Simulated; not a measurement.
# Bi2Se3 (Paraguanajuatite, R-3m): pressure against volume, fitted and tested on a withheld row

System: Bi2Se3 (Paraguanajuatite, R-3m), 3 Se and 2 Bi in the cell. From the study “Phonons of Bi2Se3 (Paraguanajuatite, R-3m) against volume”.

Method: DFT PBEsol+D3(BJ), scalar-relativistic, plane waves, PAW; PAW set soft_1. Settings shared by all rows: cutoff 420 eV, 12×12×12 k-mesh, Gaussian occupations. 3 further members of the series met a limit of time or did not converge and are missing. Spin-orbit coupling is left out, which can matter for the heavy elements here. The PAW files were made for PBE; the program adapts parts of them to the functional of the run, but their partial waves stay those of PBE, an approximation that was not tested in this session. Only the zone centre was solved, so an instability at another wavevector cannot show here.

Each row is one cell with its response, relaxed at fixed volume as far as symmetry leaves anything free; energies are extrapolated to zero smearing, and E0 is that at rest; shape and atoms are relaxed in each cell where symmetry leaves them free; all runs use 12×12×12 k points and Gaussian smearing of 0.1 eV.

The table, with one value held back:

```csv
volume (Å³/atom),pressure (GPa)
25.018,?
25.55,2.380
26.082,1.099
26.614,0.000
27.147,-0.912
27.679,-1.642
```

What pressure should the row at volume = 25.018 Å³/atom hold? Fit a suitable law to the other rows.

**Law.** The bulk modulus is B = −dP/d ln V, and it changes with volume, so the pressure is fitted as a parabola in u = ln(V/26.614). In symbols, P = c0 + c1 u + c2 u², with pressure in GPa.

**Fit.** Least squares on 5 rows gives c0 = 0.0014134, c1 = -49.9798 and c2 = 205.154.

```csv
volume (Å³/atom),u,computed,fit,computed − fit
25.55,-0.0408,2.380,2.3821,-0.0021
26.082,-0.020192,1.099,1.0942,0.0048
26.614,0,0.000,0.0014,-0.0014
27.147,0.019829,-0.912,-0.9090,-0.0030
27.679,0.039237,-1.642,-1.6438,0.0018
```

At V = 26.614, where u = 0, the slope gives B = −dP/d ln V = 50 GPa. The fit crosses zero pressure at u = 2.8e-5, V = 26.61 Å³/atom.

**Prediction.** At volume = 25.018 Å³/atom, u = -0.061842, so the law predicts 3.8768 GPa. The computed value is 3.859 GPa, 0.0178 below the prediction (0.5 % of it). The row lies beyond the fitted rows, so this is an extrapolation. The miss is 6.2 times the rms residual of the fit, 0.0029.

Measured cost of this study's runs, whether or not they are used above (PBEsol+D3(BJ), Bi2Se3, 5 atoms, k-mesh 12×12×12, cutoff 420 eV), all on 4 threads of Arm Neoverse V2, shared host:

| run | runs | wall time |
| --- | --- | --- |
| cell relaxation | 8 | 36 s to 2.1 min each |
| DFPT phonons | 6 | 17 to 22 min each |

[Logs are printed without paths, hosts, clocks, repeated set-up lines and the standing remarks that a program may print on its own settings, such as how far it seeks lower states.]

[Hosts, paths, dates, database ids (printed as entryN), source tags and the programs' standing remarks are cut or masked in the printed files.]
